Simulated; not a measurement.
# Charge state +1 of Mn_i (tetrahedral) in Si (Fd-3m), part 2 of 2

Wanted: the geometry of Mn_i (tetrahedral) at charge +1 in Si (Fd-3m), and the states that it brings. We take a cell of 64 host atoms with 1 Mn put in.

Plane-wave PAW DFT, r2SCAN+U (3 eV); relaxation and single points of a defect supercell at fixed charge in a uniform background.

So far: The structure; Relaxing the atoms, r2SCAN+U (3 eV).

### Step 3. Single point on the relaxed structure

Level of this step: plane-wave PAW DFT, r2SCAN+U; single point of a charged defect supercell on the structure relaxed with r2SCAN+U.

Defect states can disperse in a cell of this size, so the energy is taken again at a 2×2×2 shifted mesh, on the relaxed structure. This run also reports how far each state near the gap is spread, and the spin density at the nuclei.

The sampling is now a 2×2×2 shifted mesh.

qp1_M4.point/input.yaml reads:

```yaml
crystal:
  checkpoint: "../qp1_M4.relax_smeared.run"
  host: checkpoint
total_charge: 1
basis:
  ecutwfc: 500
  xc_grid: 2
hamiltonian:
  xc: r2scan
  hubbard: { sites: [{ species: Mn, l: d, u_eff: 3.0 }] }
kpoints:
  mp_grid: { grid: [2, 2, 2], shift: [0.5, 0.5, 0.5] }
magnetization:
  spin_polarized: true
  initial_magnetization: 4
  spin_locking: { lock_magnetization: hard }
scf:
  occupations: { method: fermi_dirac, width: 0.01 }
  max_iter: 80
output:
  forces: true
  eigenvalues: true
  charged_corrections:
    epsilon: 13.32
    static_epsilon: 13.32
    defect_position: [0.5, 0.5, 0.750332]
  eigenstates: { localisation: true }
  populations: true
  efg: {}
  band_densities: [{ bands: [v1, v1] }, { bands: [c1, c1] }]
  write_density: true
  write_potential: true
  volumetric_format: npy
checkpoint:
  read: "../qp1_M4.relax_smeared.run"
  write: "../qp1_M4.point.run"
  compress: false
  write_wavefunctions: false
  write_every: 100000
```

On the command line:

```console
dft run input.yaml --threads 4 --pin off --max-ram 8478MiB --backend cpu --events-out ev --progress --plain --runs-dir out
```

Numbers of over 12 decimals in the logs are rounded to 6 here.

Output:

```text
[...]
crystal.checkpoint: the structure is that of <dir>, a `relax` run, at its step 6: its result, under r2scan at a charge of 1 e; 65 atoms read, 1 with a starting moment; crystal.structure_sha256 for this input is
[...]
Crystal: 65 atoms, lattice volume = 1290.932 Å³
Basis set: ecut = 500 eV, 32795 PW (Γ), exchange–correlation on 160×160×160 points (8 copies of the dense FFT grid, shifted against one another)
Bands: 202, of which v1, the nominal top of the filled ones, is band 135 counted from 1 (134 counted from 0)
Symmetry: 1 space group operations
[...]
k-points: 4 of 8 (time reversal used)
[...]
Stability of the state it starts from, as read at its close in the collinear treatment: not read, because the mixer in use, unlike msr1, does not test its closes by its own steps (another_mixer); its run was given moments
Starting moments: Σ|m| = 4 μB on 1 of 65 sites; this step starts from the density that it was given
[...]
SCF iter  13: F=-44808.107406 eV  HF=-44808.107406 eV  |F-HF|=1.95e-8  |Δ(HF+E_count)|=   3.45e-8  Δρ=9.13e-7 (↑6.56e-7 ↓9.13e-7)  dr2=1.56e-8  dr2_τ=8.40e-11  dr2_m=1.18e-9  M=4.000 μB ∫|m|=4.877 μB  ethr=3.70e-11  ⟨swp⟩=17.9  Hψ=12453  notcnv=0
SCF 1 converged in 13 iterations: F = -44808.107406 eV  dr2 = 1.56e-8
[...]
this state was not tested for a lower state beside it, because the mixer in use, unlike msr1, does not test its closes by its own steps (another_mixer; see scf.mixing.algorithm and scf.lower_state_search)
SCF converged after 13 iterations
Magnetization: 4.0000 μB (137.0000 up, 133.0000 down)
Absolute magnetization: 4.8819 μB (∫|ρ↑−ρ↓|, with the PAW one-centre terms)
[...]
Per-site moments (μB) at R_I (Å): [(0.00182908, 0.970805), (0.0018264, 0.970778), (0.00183452, 0.970769), [... 62 left out ...]
Free energy (F): -44808.107406 eV
[...]
Internal energy: -44808.107406 eV  (E = F + TS)
E sigma→0 (E₀):  -44808.107406 eV
Fermi energy:    6.886288 (↑ 6.629886, ↓ 6.886558) eV
[...]
--- Forces (eV/Å), atoms counted from 1 ---
  atom   1  Si     0.01167333     0.00943642     0.00911221
  atom   2  Si     0.01118185    -0.00949500    -0.01218923
  [... 13 atoms left out ...]
  atom  16  Si    -0.08586289    -0.08172097    -0.06950198
  [... 10 atoms left out ...]
  atom  27  Si    -0.01443487     0.01971872    -0.01380765
  [... 3 atoms left out ...]
  atom  31  Si    -0.08836998     0.06811976     0.08394776
  [... 10 atoms left out ...]
  atom  42  Si     0.01900450    -0.01284782    -0.00933254
  [... 3 atoms left out ...]
  atom  46  Si     0.06417588    -0.08346408     0.08044608
  [... 2 atoms left out ...]
  atom  49  Si     0.01580763     0.01579423     0.01030416
  [... 8 atoms left out ...]
  atom  58  Si     0.04339843    -0.13414318    -0.04645691
  atom  59  Si    -0.13619014     0.04008042    -0.03982474
  [... 1 atom left out ...]
  atom  61  Si    -0.04244795    -0.03082486     0.03193076
  [... 3 atoms left out ...]
  atom  65  Mn     0.09406227     0.08208766    -0.08795576
  max |Σ_I F_I| component: 6.00e-3 eV/Å
--- PAW observables at the nuclei: V_zz in 10²¹ V/m², potentials from the cell's mean, atoms counted from 1 ---
  [... 30 lines on atoms farther from the defect left out ...]
  atom  16  Si V_zz =    -2.616507   η = 0.3455   by run symmetry: allowed
            electrostatic potential = -1357.768157 V   contact ρ = 12788.827995 e/Å³   contact ρ_s (e/Å³): all electrons -0.146678, valence -0.147079
  [... 20 lines on atoms farther from the defect left out ...]
  atom  27  Si V_zz =    -1.142688   η = 0.5311   by run symmetry: allowed
[...]
atom  31  Si V_zz =    -2.628368   η = 0.3488   by run symmetry: allowed
[...]
atom  42  Si V_zz =    -1.148993   η = 0.5231   by run symmetry: allowed
[...]
atom  46  Si V_zz =    -2.624843   η = 0.3529   by run symmetry: allowed
[...]
atom  49  Si V_zz =    -1.152414   η = 0.5277   by run symmetry: allowed
[...]
atom  58  Si V_zz =    -1.204385   η = 0.7129   by run symmetry: allowed
[...]
atom  59  Si V_zz =    -1.205005   η = 0.7457   by run symmetry: allowed
[...]
atom  61  Si V_zz =    -2.841235   η = 0.0162   by run symmetry: allowed
[...]
atom  65  Mn V_zz =    -7.807996   η = 0.0307   by run symmetry: allowed
[...]
--- Charged-cell corrections in eV (Makov–Payne, q = +1.000 e, ε = 13.320) ---
[...]
E_corr1          = +0.140849  (monopole, q²α_M/2εL)
[...]
--- Band table (eV; the first three rows and the last of 8) ---
[...]
[... further k-points left out ...]
Occupation matrices written to <dir>
--- Löwdin populations: 65 sites ---
  site symbol       q [e]    m [muB]
     0     Si      3.9487     0.0037
     1     Si      3.9487     0.0036
  [... 13 atoms left out ...]
    15     Si      4.0151     0.0413
  [... 10 atoms left out ...]
    26     Si      3.9901     0.0139
  [... 3 atoms left out ...]
    30     Si      4.0152     0.0414
  [... 10 atoms left out ...]
    41     Si      3.9900     0.0139
  [... 3 atoms left out ...]
    45     Si      4.0155     0.0413
  [... 2 atoms left out ...]
    48     Si      3.9901     0.0140
  [... 8 atoms left out ...]
    57     Si      4.0077    -0.0375
    58     Si      4.0073    -0.0382
  [... 1 atom left out ...]
    60     Si      4.0217     0.0455
  [... 3 atoms left out ...]
    64     Mn     14.1429     3.8504
  spilling = 0.009908 (of n_electrons = 270.000000)
--- Band densities, each state counted as filled ---
  window                                       electrons  max residual (eV)  cut levels
  bands: [v1, v1]                    1.000000 + 1.000000             1.9e-4           1
  bands: [c1, c1]                    1.000000 + 1.000000             4.5e-4           1
```

It took 7 min on 4 threads of Arm Neoverse V2, shared host; peak memory 7.4 GiB; 24 min of CPU time.

In the SCF lines HF is the Harris–Foulkes energy and dr2 the Hartree energy of the density residual, in eV; the loop may stop once dr2 is under the threshold and the program's other checks hold. Hψ counts applications of the Hamiltonian.

Under r2SCAN+U (3 eV) at a 2×2×2 shifted mesh the largest force component on this structure is 0.14 eV/Å, so it isn't at rest in these settings.

From eigenstates.tsv, first k-point; energies on the run's zero. The participation number counts the atoms that a state is spread over, of 65; bands count from 0.

```
spin  band  energy (eV)  occupation  participation  largest share on  share
down   127        5.365        1.00           51.4               Si5   0.04
down   128        5.385        1.00           53.9              Si56   0.04
down   129        5.470        1.00           55.2              Si20   0.02
down   130        5.866        1.00           55.8              Mn65   0.05
down   131        5.929        1.00           63.9              Si52   0.02
down   132        6.552        1.00            6.9              Mn65   0.36
down   133        7.223        0.00           43.8              Mn65   0.09
down   134        7.286        0.00           53.9              Mn65   0.06
down   135        7.444        0.00           54.8              Mn65   0.06
down   136        7.628        0.00           40.3              Mn65   0.10
down   137        7.685        0.00           47.2              Mn65   0.08
  up   131        5.227        1.00           56.5              Mn65   0.04
  up   132        5.461        1.00           55.0              Si20   0.02
  up   133        5.577        1.00           48.6              Mn65   0.06
  up   134        5.579        1.00           48.4              Mn65   0.06
  up   135        5.990        1.00           64.5              Si31   0.02
  up   136        6.003        1.00           64.5              Si61   0.02
  up   137        7.256        0.00           52.4              Mn65   0.06
  up   138        7.402        0.00           64.5              Si31   0.02
  up   139        7.410        0.00           64.2              Si49   0.02
  up   140        7.747        0.00           60.5              Mn65   0.03
  up   141        7.856        0.00           64.5              Si16   0.02
```

Under r2SCAN+U (3 eV) at the first k-point of a 2×2×2 shifted mesh, the highest filled state is spin down, spread over 7 of 65 atoms, and the lowest empty one, 0.67 eV above it, is spin down, spread over 44 of 65 atoms.

Löwdin populations of the atoms near the centre, and their excess over far atoms of the same element, which can also hold differences between inequivalent host sites (the log counts sites from 0):

```
atom  distance from the centre (Å)  electrons  excess
Mn65                          0.02     14.143       -
Si61                          2.40      4.022   0.073
Si46                          2.46      4.016   0.067
Si31                          2.47      4.015   0.067
Si16                          2.48      4.015   0.066
Si49                          2.72      3.990   0.041
Si42                          2.73      3.990   0.041
Si27                          2.73      3.990   0.041
```

The largest moments in the atoms' spheres: Mn65 3.55, Si16 0.01, Si31 0.01, Si46 0.01, Si59 -0.01, Si58 -0.01 μB.

Contact couplings A = (2/3) μ0 ge μB gN μN ρs / (2S h), for each element's most abundant magnetic isotope:

```
atom  isotope  distance from the centre (Å)  contact spin density (e/Å³)  A (MHz)
Mn65     55Mn                          0.02                        -1.57    -64.4
Si61     29Si                          2.40                       -0.235      7.7
Si46     29Si                          2.46                       -0.148      4.9
Si31     29Si                          2.47                       -0.148      4.9
Si16     29Si                          2.48                       -0.147      4.8
Si12     29Si                          4.81                        0.130     -4.3
Si20     29Si                          4.80                        0.129     -4.3
Si36     29Si                          4.79                        0.126     -4.2
Si60     29Si                          4.74                      -0.0869      2.9
Si42     29Si                          2.73                       0.0750     -2.5
```

Spin density in the ac plane at fractional y = 0.500, through the centre, with atoms of Si and Mn within 0.45 Å of it.

Values in e/Å³, 13 rows by 16 columns, each cell a mean:
```
0.0 0.0 0.0 0.0 0.0 0.0 0.0 0.0 0.0 0.0 0.0 0.0 0.0 0.0 0.0 0.0
0.0 0.0 0.0 0.0 0.0 0.0 0.0 0.0 0.0 0.0 0.0 0.0 0.0 0.0 0.0 0.0
0.0 0.0 0.0 0.0 0.0 0.0 0.1 1.0 1.6 0.1 0.0 0.0 0.0 0.0 0.0 0.0
0.0 0.0 0.0 0.0 0.0 0.0 0.1 1.7 2.5 0.2 0.0 0.0 0.0 0.0 0.0 0.0
0.0 0.0 0.0 0.0 0.0 0.0 0.0 0.1 0.1 0.0 0.0 0.0 0.0 0.0 0.0 0.0
0.0 0.0 0.0 0.0 0.0 0.0 0.0 0.0 0.0 0.0 0.0 0.0 0.0 0.0 0.0 0.0
0.0 0.0 0.0 0.0 0.0 0.0 0.0 0.0 0.0 0.0 0.0 0.0 0.0 0.0 0.0 0.0
0.0 0.0 0.0 0.0 0.0 0.0 0.0 0.0 0.0 0.0 0.0 0.0 0.0 0.0 0.0 0.0
0.0 0.0 0.0 0.0 0.0 0.0 0.0 0.0 0.0 0.0 0.0 0.0 0.0 0.0 0.0 0.0
0.0 0.0 0.0 0.0 0.0 0.0 0.0 0.0 0.0 0.0 0.0 0.0 0.0 0.0 0.0 0.0
0.0 0.0 0.0 0.0 0.0 0.0 0.0 0.0 0.0 0.0 0.0 0.0 0.0 0.0 0.0 0.0
0.0 0.0 0.0 0.0 0.0 0.0 0.0 0.0 0.0 0.0 0.0 0.0 0.0 0.0 0.0 0.0
0.0 0.0 0.0 0.0 0.0 0.0 0.0 0.0 0.0 0.0 0.0 0.0 0.0 0.0 0.0 0.0
```
Columns run along a (10.9 Å), rows up along c (10.9 Å). Atoms in or near the plane, at fractional coordinates: Si at (0.00, 0.00), Si at (0.25, 0.25), Si at (0.00, 0.50), Si at (0.25, 0.75), Si at (0.50, 0.00), Si at (0.75, 0.25), Si at (0.50, 0.49), Si at (0.76, 0.75), Mn at (0.50, 0.75).

Electrostatic potential energy in the ac plane at fractional y = 0.500, through the centre, with atoms of Si and Mn within 0.45 Å of it. With pseudopotentials it is smooth inside the atoms' cores, unlike the true potential.

Ten even steps from '_' (-52 eV) to '@' (10 eV), each cell a mean:
```
__::**@@@@@@@@@@@@@@@@@@@@**::__..==%%@@@@@@@@@@@@@@@@@@%%==..
++##%%@@@@@@@@@@@@@@@@@@@@%%##++**%%@@@@@@@@@@@@@@@@@@@@@@%%**
@@@@@@@@@@@@@@@@@@@@@@@@@@@@@@%%%%@@@@@@@@@@@@@@@@@@@@@@@@@@@@
@@@@@@@@@@@@%%%%%%%%@@@@@@@@%%%%%%%%@@@@@@@@%%%%%%@@@@@@@@@@@@
@@@@@@@@@@%%++----++%%@@@@##==----**%%@@@@##==::--**%%@@@@@@@@
@@@@@@@@@@##::____::##%%%%++..____--##@@%%**..____--%%@@@@@@@@
@@@@@@@@@@##--____--##@@%%**::....==%%@@%%**::__..==%%@@@@@@@@
@@@@@@@@@@%%##****##%%@@@@%%##++**%%@@@@@@%%##****%%@@@@@@@@@@
@@@@@@@@@@@@@@@@@@@@@@@@@@@@@@%%@@@@@@@@@@@@@@@@@@@@@@@@@@@@@@
%%%%@@@@@@@@@@@@@@@@@@@@@@@@%%%%%%@@@@@@@@@@@@@@@@@@@@@@@@@@%%
--++##@@@@@@@@@@@@@@@@@@@@%%++====##@@@@@@@@@@@@@@@@@@@@%%**==
__..**%%@@@@@@@@@@@@@@@@@@**..____==%%@@@@@@@@@@@@@@@@@@%%--__
__::**@@@@@@@@@@@@@@@@@@@@**..____==%%@@@@@@@@@@@@@@@@@@%%==..
++##%%@@@@@@@@@@@@@@@@@@@@%%**==++##@@@@@@@@@@@@@@@@@@@@@@%%**
@@@@@@@@@@@@@@@@@@@@@@@@@@@@@@@@@@@@@@@@@@@@@@@@@@@@@@@@@@@@@@
@@@@@@@@@@@@%%%%%%%%@@@@@@@@@@@@@@@@@@@@@@@@%%%%%%@@@@@@@@@@@@
@@@@@@@@@@%%**----**%%@@@@@@@@@@@@@@@@@@@@##==--==##@@@@@@@@@@
@@@@@@@@@@##::____::##@@@@@@@@@@@@@@@@@@%%++______==%%@@@@@@@@
@@@@@@@@@@##--____--##@@@@@@@@@@@@@@@@@@%%**..__..++%%@@@@@@@@
@@@@@@@@@@%%##**++##%%@@@@@@@@@@@@@@@@@@@@%%**++**%%@@@@@@@@@@
@@@@@@@@@@@@@@@@@@@@@@@@@@@@@@@@@@@@@@@@@@@@@@@@@@@@@@@@@@@@@@
%%%%@@@@@@@@@@@@@@@@@@@@@@@@%%%%%%@@@@@@@@@@@@@@@@@@@@@@@@@@%%
--++%%@@@@@@@@@@@@@@@@@@@@%%++----**%%@@@@@@@@@@@@@@@@@@%%**==
__..**%%@@@@@@@@@@@@@@@@@@**..____--%%@@@@@@@@@@@@@@@@@@%%--__
```
Columns run along a (10.9 Å; values clipped at the 3rd and 97th percentile), rows up along c (10.9 Å). Atoms in or near the plane, at fractional coordinates: Si at (0.00, 0.00), Si at (0.25, 0.25), Si at (0.00, 0.50), Si at (0.25, 0.75), Si at (0.50, 0.00), Si at (0.75, 0.25), Si at (0.50, 0.49), Si at (0.76, 0.75), Mn at (0.50, 0.75).

Valence density in the ac plane at fractional y = 0.500, through the centre, with atoms of Si and Mn within 0.45 Å of it. It is the smooth field of the valence electrons, not physical close to the nuclei.

Values in units of 1e0 e/Å³, 13 rows by 16 columns, each cell a mean:
```
0.3 0.3 0.1 0.0 0.0 0.1 0.2 0.3 0.3 0.3 0.1 0.0 0.0 0.1 0.3 0.3
0.2 0.2 0.2 0.2 0.2 0.2 0.2 0.3 0.3 0.2 0.2 0.2 0.2 0.2 0.2 0.2
0.0 0.1 0.2 0.3 0.3 0.3 0.3 4.0 5.8 0.5 0.3 0.3 0.3 0.3 0.1 0.0
0.0 0.1 0.3 0.3 0.2 0.3 0.3 6.5 9.8 0.6 0.3 0.3 0.2 0.3 0.1 0.0
0.1 0.1 0.2 0.3 0.2 0.2 0.2 0.3 0.4 0.2 0.2 0.2 0.3 0.2 0.2 0.1
0.3 0.3 0.1 0.1 0.1 0.1 0.2 0.3 0.3 0.3 0.1 0.1 0.1 0.1 0.2 0.3
0.2 0.3 0.1 0.0 0.0 0.1 0.3 0.3 0.2 0.3 0.1 0.0 0.0 0.1 0.3 0.3
0.3 0.3 0.1 0.1 0.1 0.1 0.2 0.3 0.3 0.3 0.1 0.1 0.1 0.1 0.2 0.3
0.1 0.1 0.2 0.3 0.3 0.3 0.1 0.1 0.1 0.1 0.2 0.3 0.3 0.3 0.1 0.1
0.0 0.1 0.3 0.3 0.2 0.3 0.1 0.0 0.0 0.1 0.3 0.3 0.2 0.3 0.1 0.0
0.1 0.1 0.2 0.3 0.3 0.3 0.1 0.1 0.1 0.1 0.2 0.3 0.3 0.3 0.1 0.1
0.3 0.2 0.2 0.1 0.1 0.1 0.2 0.2 0.2 0.2 0.2 0.1 0.1 0.1 0.2 0.2
0.2 0.3 0.1 0.0 0.0 0.1 0.3 0.3 0.2 0.3 0.1 0.0 0.0 0.1 0.3 0.3
```
Columns run along a (10.9 Å), rows up along c (10.9 Å). Atoms in or near the plane, at fractional coordinates: Si at (0.00, 0.00), Si at (0.25, 0.25), Si at (0.00, 0.50), Si at (0.25, 0.75), Si at (0.50, 0.00), Si at (0.75, 0.25), Si at (0.50, 0.49), Si at (0.76, 0.75), Mn at (0.50, 0.75).

From the caveats of place-levels on the r2SCAN+U (3 eV) run of this state at a 2×2×2 shifted mesh, each cut to its opening words:

- charge +1 (4 μB): it parts from the run at its places by a charge that spreads by about 3.2 Å along one vector (1.9 Å or more is wide), by its potential at epsilon 13.32, taken [...]
- charge +1 (4 μB): flagged: stability check not made

### Step 4. What came out

| Quantity | Value |
| --- | --- |
| charge | +1 |
| total moment | 4.00 μB, locked in the input |
| energy gained in the first finished relaxation of this state as set up | 1.53 eV, from the start as set up |
| largest displacement from the places given at the start | 0.12 Å |
| neighbours of Mn65 | Si 2.41, Si 2.47, Si 2.47, Si 2.47, Si 2.72, Si 2.72, Si 2.72 Å |
| highest filled state at the first k-point | spin down, spread over 7 of 65 atoms |
| lowest empty state at the first k-point | 0.67 eV above it, spin down, spread over 44 of 65 atoms |
| largest moment in an atom's sphere | 3.55 μB on Mn65 |

At charge +1 the cell relaxes by 1.53 eV from its start (a figure that depends in part on that start) in its first finished relaxation; after the last one (r2SCAN+U (3 eV)) atoms stand up to 0.12 Å from the places given at the start; at the first k-point the highest filled state is spread over 7 of 65 atoms and the lowest empty one lies 0.67 eV above it. place-levels (r2SCAN+U) holds charge +1 at 4 μB, and puts (+1/0) at 0.78 eV above the valence top, with a gap of 0.77 eV. The energy fell by 1.527 eV from the randomly displaced start; against the sites as typed, Si31 ends farthest off, by 0.12 Å, once the mean shift is taken out. Against a neutral run at the same places, place-levels reads the difference in charge as wide (3.16 Å where it is widest against the cell, wide from 1.89 Å); the carrier so read can be that of either run. Limits: the impurity's levels and spin depend on the U chosen (Mn d 3.0 eV); force components of up to 0.14 eV/Å remain in a run at the final settings.

[Logs are printed without paths, hosts, clocks, repeated set-up lines and the standing remarks that a program may print on its own settings, such as how far it seeks lower states.]

[Hosts, paths, dates, database ids (printed as entryN), source tags and the programs' standing remarks are cut or masked in the printed files.]

[A defect's name tells the site on which it was built; relaxed atoms can leave that site.]

[For some hosts the program warned that the k-mesh of the response run may be too coarse for force constants and the static dielectric constant; such warnings are not shown here.]
